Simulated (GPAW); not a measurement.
Consider Ag3SI (Pm-3m).

```xyz
5
Lattice="4.8900 0.0000 0.0000 0.0000 4.8900 0.0000 0.0000 0.0000 4.8900" Properties=species:S:1:pos:R:3 pbc="T T T"
I     0.0000    0.0000    0.0000
Ag    2.4450    0.0000    2.4450
Ag    0.0000    2.4450    2.4450
Ag    2.4450    2.4450    0.0000
S     2.4450    2.4450    2.4450
```

Absorber: atom 1, with 12 Ag at 3.46 Å (cuboctahedral, site symmetry m-3m). Method: GPAW, LDA, full core hole (charged cell), 10-atom cell with 6.9 Å between holes, 4×4×4 k points, dipole transitions, Gaussian full width 10.6 eV.

Q: Predict the near-edge structure at the I K edge.

Main maxima up to 27 eV above the zero (height): 20.0 eV (1.35). A K edge sees empty p states on the absorber. 

The I K spectrum (energy from the lowest empty level; intensity scaled to a mean of 1 over the first 20 eV):

| E (eV) | intensity |
| --- | --- |
| -2.00 | 0.32 |
| -1.25 | 0.39 |
| -0.50 | 0.46 |
| 0.25 | 0.54 |
| 1.00 | 0.61 |
| 1.75 | 0.68 |
| 2.50 | 0.74 |
| 3.25 | 0.80 |
| 4.00 | 0.84 |
| 4.75 | 0.87 |
| 5.50 | 0.90 |
| 6.25 | 0.91 |
| 7.00 | 0.92 |
| 7.75 | 0.92 |
| 8.50 | 0.93 |
| 9.25 | 0.94 |
| 10.00 | 0.95 |
| 10.75 | 0.97 |
| 11.50 | 1.00 |
| 12.25 | 1.04 |
| 13.00 | 1.08 |
| 13.75 | 1.12 |
| 14.50 | 1.16 |
| 15.25 | 1.20 |
| 16.00 | 1.24 |
| 16.75 | 1.28 |
| 17.50 | 1.30 |
| 18.25 | 1.32 |
| 19.00 | 1.34 |
| 19.75 | 1.34 |
| 20.50 | 1.34 |
| 21.25 | 1.34 |
| 22.00 | 1.32 |
| 22.75 | 1.30 |
| 23.50 | 1.28 |
| 24.25 | 1.26 |
| 25.00 | 1.23 |
| 25.75 | 1.21 |
| 26.50 | 1.19 |
| 27.25 | 1.16 |
| 28.00 | 1.15 |
| 28.75 | 1.13 |
| 29.50 | 1.12 |
| 30.25 | 1.11 |
| 31.00 | 1.10 |
| 31.75 | 1.09 |

The script folds with a Gaussian, whereas the core hole's own line is a Lorentzian, so the onset is too steep and the first peak too high. Lifetime broadening is put in by hand, and intensities beyond about 20 eV depend on it and on the partial waves. The structure is a published determination, not relaxed.

Measured cost of the runs behind these results (GPAW, LDA, Ag3SI, cutoff 430 eV), all on 4 MPI ranks of Arm Neoverse V2, shared host:

| run | atoms | k-mesh | spectrum's k-mesh | empty bands | core hole | wall time |
| --- | --- | --- | --- | --- | --- | --- |
| SCF | 5 | 5×5×5 | – | – | – | 7 s |
| core-level spectrum | 10 | 4×4×4 | 4×4×4 | 142 | FCH | 85 s |

[Banner, clock and machine lines of the logs are left out without a mark of their own.]

[Logs are printed without paths, hosts, clocks, repeated set-up lines and the standing remarks that a program may print on its own settings, such as how far it seeks lower states.]

[Hosts, paths, dates, database ids (printed as entryN), source tags and the programs' standing remarks are cut or masked in the printed files.]

[Lists of maxima count a maximum above −3 eV only where it reaches 4 % of the highest in the window and stands out from its surroundings by 2 % of it (1.5 % where it reaches 55 %); shoulders and weaker maxima are passed over, and of the rest the first, up to two pre-edge ones and the few strongest are named.]
